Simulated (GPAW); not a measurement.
# Quasiparticle gap of Bi2Te2Se (R-3m) in GPAW

Wanted: ground state, empty states, screening and self-energy for Bi2Te2Se (R-3m).

Main program and level: GPAW 26.7.0; LDA and many-body steps on it, plane waves.

**What was measured.**

- Gap 285 meV: optical gap from Tauc-Lorentz fit to transmission; infrared transmission; 295 K; bulk crystal (cleaved flakes of floating-zone crystal, about 0.8-9 um thick) (“Optical properties of Bi2Te2Se at ambient and high pressure”, 2012, arxiv:1209.3593).

- Gap 300 meV: optical gap edge estimated from in-plane optical conductivity; infrared reflectance with Kramers-Kronig analysis; 295 K; bulk crystal (freshly cleaved floating-zone single crystal) (“Optical properties of Bi2Te2Se at ambient and high pressure”, 2012, arxiv:1209.3593).

- Gap 0.26 eV: direct optical gap at x=1, from extrapolated squared Kubelka-Munk function; diffuse reflectance FT-IR; 300 K; powder (finely ground melt-grown ingot, not fully ordered on the chalcogen sites) (“Two Band Model Interpretation of the p to n Transition in Ternary Tetradymite Topological Insulators”, 2015, arxiv:1506.05524).

## 1. The starting structure

Symmetry: R-3m, No. 166, trigonal system. Conventional cell: a = 4.322 Å, b = 4.322 Å, c = 31.757 Å, α = 90.00°, β = 90.00°, γ = 120.00°. Nearest to Bi lie 3 Te at 3.05 Å and 3 Se at 3.11 Å. Te has 3 Bi at 3.05 Å nearest. Se has 6 Bi at 3.11 Å nearest. Farther neighbours and most contacts between anions are not listed.

The cell and positions are those that the Materials Project relaxed with its own functionals (PBE, PBE+U or r2SCAN), kept fixed. Spin-orbit coupling is left out unless a step names it.

## 2. Ground state

This step: GPAW 26.7.0; DFT, LDA, plane waves, PAW.

The ground-state density comes first.

run.py

```python
import json
import numpy as np
from gpaw.mpi import world
from ase import Atoms
from gpaw import GPAW, PW, FermiDirac

atoms = Atoms(['Bi', 'Bi', 'Te', 'Te', 'Se'],
    cell=[[2.1609687617, 1.2476358963, 10.5855712543],
      [-2.1609687617, 1.2476358963, 10.5855712543],
      [0.0000000000, -2.4952717926, 10.5855712543]],
    scaled_positions=[[0.6082787600, 0.6082787600, 0.6082787600],
      [0.3917212400, 0.3917212400, 0.3917212400],
      [0.2195951300, 0.2195951300, 0.2195951300],
      [0.7804048700, 0.7804048700, 0.7804048700],
      [0.0000000000, 0.0000000000, 0.0000000000]],
    pbc=(True, True, True))
calc = GPAW(mode=PW(450),
    xc='LDA',
    kpts={'size': (6, 6, 6), 'gamma': True},
    occupations=FermiDirac(0.001),
    nbands=-8,
    convergence={'density': 1e-6, 'bands': -3},
    maxiter=100,
    txt='gs.txt')
atoms.calc = calc
res = {'energy': atoms.get_potential_energy()}
kpts = calc.get_ibz_k_points()
res['kpts'] = kpts
res['eigenvalues'] = [calc.get_eigenvalues(kpt=k) for k in range(len(kpts))]
res['n_electrons'] = calc.get_number_of_electrons()
calc.write('gs.gpw')

if world.rank == 0:
    with open('result.json', 'w') as f:
        json.dump(res, f, default=lambda x: x.tolist())
```

Run with:

```
$ mpirun -n 8 gpaw python run.py
```

Numbers of over 12 decimals in the logs are rounded to 6 here.

Output:

```text
__  _  _
 | _ |_)|_||  |
 |__||  | ||/\| - 26.7.0

Input parameters:
  mode=PW(ecut=450.000000),
  convergence={'density': 1e-06, 'bands': -3},
  kpts=MonkhorstPack(size=(6, 6, 6), gamma=True),
  maxiter=100,
  nbands=-8,
  occupations=Occupations(name='fermi-dirac', width=0.001, fixmagmom=False),
  xc=XC(name='LDA')
  [... matrices ...]
Diagonalizing LCAO Hamiltonian
Converting LCAO to pw mode

       Te

       Bi

       Bi

       Te

       Se

Atoms  # Å, Bohr magnetons
|   | symbol |        x |         y |         z |    initial magnetic moments |
| 0 |     Bi | 0.000000 |  0.000000 | 19.316934 | ( 0.0000,  0.0000,  0.0000) |
| 1 |     Bi | 0.000000 |  0.000000 | 12.439779 | ( 0.0000,  0.0000,  0.0000) |
| 2 |     Te | 0.000000 | -0.000000 |  6.973620 | ( 0.0000,  0.0000,  0.0000) |
| 3 |     Te | 0.000000 | -0.000000 | 24.783094 | ( 0.0000,  0.0000,  0.0000) |
| 4 |     Se | 0.000000 |  0.000000 |  0.000000 | ( 0.0000,  0.0000,  0.0000) |

Unit cell  # Å
| periodic |         x |         y |         z |   lengths |    angles |
|      yes |  2.160969 |  1.247636 | 10.585571 | 10.875693 | 22.921560 |
|      yes | -2.160969 |  1.247636 | 10.585571 | 10.875693 | 22.921560 |
|      yes |  0.000000 | -2.495272 | 10.585571 | 10.875693 | 22.921560 |

Number of symmetries: 12
Symmetry operations  # r_c * U_cc + t_c -> r_c
|    | kind |            matrix            |
|  0 |  E   |  1, 0, 0,  0, 1, 0,  0, 0, 1 |
|  1 |  σ   |  1, 0, 0,  0, 0, 1,  0, 1, 0 |
|  2 |  σ   |  0, 1, 0,  1, 0, 0,  0, 0, 1 |
|  3 |  C3  |  0, 1, 0,  0, 0, 1,  1, 0, 0 |
|  4 |  C3  |  0, 0, 1,  1, 0, 0,  0, 1, 0 |
|  5 |  σ   |  0, 0, 1,  0, 1, 0,  1, 0, 0 |
|  6 |  C2  |  0, 0,-1,  0,-1, 0, -1, 0, 0 |
|  7 |  S6  |  0, 0,-1, -1, 0, 0,  0,-1, 0 |
|  8 |  S6  |  0,-1, 0,  0, 0,-1, -1, 0, 0 |
|  9 |  C2  |  0,-1, 0, -1, 0, 0,  0, 0,-1 |
| 10 |  C2  | -1, 0, 0,  0, 0,-1,  0,-1, 0 |
| 11 |  i   | -1, 0, 0,  0,-1, 0,  0, 0,-1 |

BZ-sampling:
  Number of BZ points: 216
  Number of IBZ points: 32

  Monkhorst-Pack size: [6, 6, 6]
  Monkhorst-Pack shift: [0.083333, 0.083333, 0.083333]

K-points  # in reciprocal-cell coordinates
|     |                                coordinates |     weight |
|   0 | (  0.00000000,   0.00000000,   0.00000000) | 0.00462963 |
|   1 | (  0.16666667,   0.00000000,  -0.16666667) | 0.02777778 |
|   2 | (  0.16666667,   0.00000000,   0.00000000) | 0.02777778 |
|   3 | (  0.16666667,   0.16666667,  -0.16666667) | 0.02777778 |
|   4 | (  0.16666667,   0.16666667,   0.00000000) | 0.02777778 |
|   5 | (  0.16666667,   0.16666667,   0.16666667) | 0.00925926 |
|   6 | (  0.33333333,  -0.16666667,  -0.16666667) | 0.02777778 |
|   7 | (  0.33333333,   0.00000000,  -0.33333333) | 0.02777778 |
|   8 | (  0.33333333,   0.00000000,  -0.16666667) | 0.05555556 |
|   9 | (  0.33333333,   0.00000000,   0.00000000) | 0.02777778 |
| ... |                                            |            |
|  31 | (  0.50000000,   0.50000000,   0.50000000) | 0.00462963 |

Plane wave coefficients: 3738
Cutoff: 450.000000 eV

Spin-components: 1 (collinear spins)
Bands:           32
Projectors:      27
Spin-degeneracy: 2
Datatype:        complex128

  Storage: CPU
  Wave functions: 60_571_648 bytes (7_571_456 per core)
  Projectors: 56_785_920 bytes (7_098_240 per core)
  [... matrices ...]
Parallelization:
  kpt:    8
  domain: 1
  band:   1

Density:
  Valence electrons: 48.0
  Components: 1
  Grid points: [54 54 54]
  Charge: 0.0  # |e|

Potential:
  Grid points: [54 54 54]

species:
  Bi:
    name:    Bismuth
    Z:       83.0
    valence: 15
    core:    68
    charge:  0.0  # [|e|]
    compensation charges:
      type: gauss
      rc: 0.38  # [Å]
      lmax: 2
    cutoffs:
      filter: 2.23  # [Å]
      core: 2.33  # [Å]
    projectors
    | kind |    occ | energy [eV] | rcut [Å] |
    |   6s |  2.000 |     -14.665 |    1.286 |
    |   6p |  3.000 |      -4.777 |    1.275 |
    |   5d | 10.000 |     -27.225 |    1.349 |
    |    s |        |      12.546 |    1.286 |
    |    p |        |      22.434 |    1.275 |
    |    d |        |      -0.013 |    1.349 |

    Using partial waves for Bi as LCAO basis

  Te:
    name:    Tellurium
    Z:       52.0
    valence: 6
    core:    46
    charge:  0.0  # [|e|]
    compensation charges:
      type: gauss
      rc: 0.36  # [Å]
      lmax: 2
    cutoffs:
      filter: 2.09  # [Å]
      core: 3.17  # [Å]
    projectors
    | kind |    occ | energy [eV] | rcut [Å] |
    |   5s |  2.000 |     -15.337 |    1.180 |
    |   5p |  4.000 |      -6.113 |    1.196 |
    |    s |        |      11.875 |    1.180 |
    |    p |        |      21.098 |    1.196 |
    |    d |        |       0.000 |    1.238 |

    Using partial waves for Te as LCAO basis

  Se:
    name:    Selenium
    Z:       34.0
    valence: 6
    core:    28
    charge:  0.0  # [|e|]
    compensation charges:
      type: gauss
      rc: 0.27  # [Å]
      lmax: 2
    cutoffs:
      filter: 1.77  # [Å]
      core: 2.67  # [Å]
    projectors
    | kind |    occ | energy [eV] | rcut [Å] |
    |   4s |  2.000 |     -17.472 |    0.847 |
    |   4p |  4.000 |      -6.656 |    1.005 |
    |    s |        |       9.739 |    0.847 |
    |    p |        |      20.555 |    1.005 |
    |    d |        |       0.000 |    0.847 |

    Using partial waves for Se as LCAO basis

Reference energy: -1604368.861276  # eV

eigensolver:
  PPCG
  Converge bands: -3
  niter=2

density mixing:
  MSR1-Mixer
  Pratt-step length: 0.05
  Maximum mixing coefficient: 0.75
  Old densities: 10
  SVD Regularization: 0.005
  Good broyden scale: 1.0
  Trust region scale: 1.0
  Backstep threshold: 4.0
  History deletion threshold: 6.0
  Fourier metric: weight=20.0, sigma=0.015

occupation numbers:
  Fermi-Dirac:
    width: 0.0010  # eV

poisson solver:
  ecut: 3600.000000  # eV

xc functional:
  name: None

Initialization done in: 3.061 s

convergence criteria:
- Maximum integral of absolute [dens]ity change: 1e-06 electrons / valence electron
- Maximum [total energy] change in last 3 cyles: 0.0005 eV / valence electron
- Maximum integral of absolute [eigenst]ate change: 4e-08 eV^2 / valence electron
maximum number of iterations: 100

SCF iterations
|iter     |     time |      energy | eigst |  dens |
|iter:   1|  |  -24.352302 | -0.05 |       |
|iter:   2|  |  -24.244161 | -1.80 | -1.27 |
|iter:   3|  |  -24.099355 | -1.93 | -1.33 |
|iter:   4|  |  -23.975859 | -1.92 | -1.55 |
|iter:   5|  |  -23.924821 | -2.80 | -1.77 |
|iter:   6|  |  -23.922816 | -3.81 | -2.18 |
|iter:   7|  |  -23.922897c| -5.14 | -3.16 |
|iter:   8|  |  -23.922944c| -5.55 | -3.63 |
|iter:   9|  |  -23.922945c| -6.81 | -4.40 |
|iter:  10|  |  -23.922945c| -7.90c| -4.73 |
|iter:  11|  |  -23.922945c| -8.23c| -5.37 |
|iter:  12|  |  -23.922945c| -8.53c| -6.07c|

Converged in 12 steps
SCF loop duration: 19.694 s (1.641 s/step)
Energy contributions relative to reference atoms: (reference = -1604368.861276)
  [... matrices ...]
Energy contributions:
  Kinetic:          46.754446
  Coulomb:         -46.575434
  Zero:             -2.595808
  External:          0.000000
  Xc:              -21.506149
  Entropy:          -0.000000
  Spinorbit:         0.000000
  ----------------------------
  Free energy:     -23.922945
  Extrapolated:    -23.922945

dipole moment: (0.000000, -0.000000, -117.253559)  # |e|*Ang

Fermi level: 4.844
Eigenvalues  # (at kpt = [0.000, 0.000, 0.000])
| band index |      eig [eV] | occ [0-2] |
|          0 |       -18.313 |     2.000 |
|        ... |               |           |
|         16 |         2.873 |     2.000 |
|         17 |         2.873 |     2.000 |
|         18 |         2.890 |     2.000 |
|         19 |         3.548 |     2.000 |
|         20 |         3.548 |     2.000 |
|         21 |         3.964 |     2.000 |
|         22 |         3.964 |     2.000 |
|         23 |         4.582 |     2.000 |
|         24 |         4.926 |     0.000 |
|         25 |         5.918 |     0.000 |
|         26 |         5.918 |     0.000 |
|         27 |         6.709 |     0.000 |
|         28 |         7.083 |     0.000 |
|         29 |         7.083 |     0.000 |
|         30 |        10.410 |     0.000 |
|         31 |        11.094 |     0.000 |

Gap: 0.344 eV
Transition (v -> c):
  (s=0, k=0, n=23, [0.00, 0.00, 0.00]) -> (s=0, k=0, n=24, [0.00, 0.00, 0.00])
No difference between direct/indirect transitions
# Writing to gs.gpw (mode='')
  [... matrices ...]
```

Wall time 24 s (8 MPI ranks of Intel Xeon 6975P-C (Granite Rapids), shared host); peak memory 3.4 GiB; 3.2 min of CPU time.

Numbers from this step:

* total energy: -23.92 eV
* gap: 0.3440 eV
* k of the valence top: 0, 0, 0
* k of the conduction bottom: 0, 0, 0
* least direct gap: 0.3440 eV

The gap is direct, at Γ.

## 3. Empty states on the mesh, 4×4×4 mesh, 213 bands

The sums over transitions need many empty states on a uniform mesh; this step solves for them.

run.py

```python
import json
import numpy as np
from gpaw.mpi import world
from gpaw import GPAW

calc = GPAW('gs.gpw').fixed_density(kpts={'size': (4, 4, 4), 'gamma': True},
    nbands=248,
    convergence={'bands': 213},
    txt='nscf.txt')
calc.write('full.gpw', mode='all')
res = {}
kpts = calc.get_ibz_k_points()
res['kpts'] = kpts
res['eigenvalues'] = [calc.get_eigenvalues(kpt=k) for k in range(len(kpts))]
res['n_electrons'] = calc.get_number_of_electrons()

if world.rank == 0:
    with open('result.json', 'w') as f:
        json.dump(res, f, default=lambda x: x.tolist())
```

Run with:

```
$ mpirun -n 8 gpaw python run.py
```

Output:

```text
Diagonalizing LCAO Hamiltonian
Converting LCAO to pw mode
convergence criteria:
- Maximum integral of absolute [eigenst]ate change: 4e-08 eV^2 / valence electron
maximum number of iterations: 100

SCF iterations
|iter     |     time |      energy | eigst |  dens |
|iter:   1|  |             | +4.07 |       |
|iter:   2|  |             | +2.91 |       |
|iter:   3|  |             | +1.83 |       |
[...]
|iter:  14|  |             | -6.67 |       |
|iter:  15|  |             | -7.00 |       |
|iter:  16|  |             | -7.49c|       |
SCF steps: 16
  __  _  _
 | _ |_)|_||  |
 |__||  | ||/\| - 26.7.0

Input parameters:
  mode=PW(ecut=450.000000),
  convergence={'bands': 213},
  gpts=array([54, 54, 54]),
  kpts=MonkhorstPack(size=(4, 4, 4), gamma=True),
  maxiter=100,
  nbands=248,
  occupations=Occupations(name='fermi-dirac', width=0.001, fixmagmom=False),
  parallel={},
  xc=XC(name='LDA')
# Writing to full.gpw (mode='all')
  [... matrices ...]

timing:  # [seconds]
  Total: 0.096  # ━━━━━━━━━━━━━━━━━━━━━━━━━━━━━━━━━━━━━━━━━━━━━━━━━━━━━━━━━━━
```

Elapsed: 98 s, on 8 MPI ranks; peak memory 3.6 GiB.

Numbers from this step:

```
gap                                                           : 0.3440 eV
k of the valence top                                          : 0, 0, 0
k of the conduction bottom                                    : 0, 0, 0
least direct gap                                              : 0.3440 eV
k points computed                                             : 13
lowest point of the top converged band, above the valence top : 54.3879 eV
```

On this mesh the gap is 0.344 eV.

(Continued in part 2 of 2.)

[Paths, hosts, dates, memory and timing lines, banners, echoed tables and standing remarks are left out of the program output.]

[Logs are printed without paths, hosts, clocks, repeated set-up lines and the standing remarks that a program may print on its own settings, such as how far it seeks lower states.]

[Runs of the session that timed out or met a known fault of the program may be left out.]

[Hosts, paths, dates, database ids (printed as entryN), source tags and the programs' standing remarks are cut or masked in the printed files.]
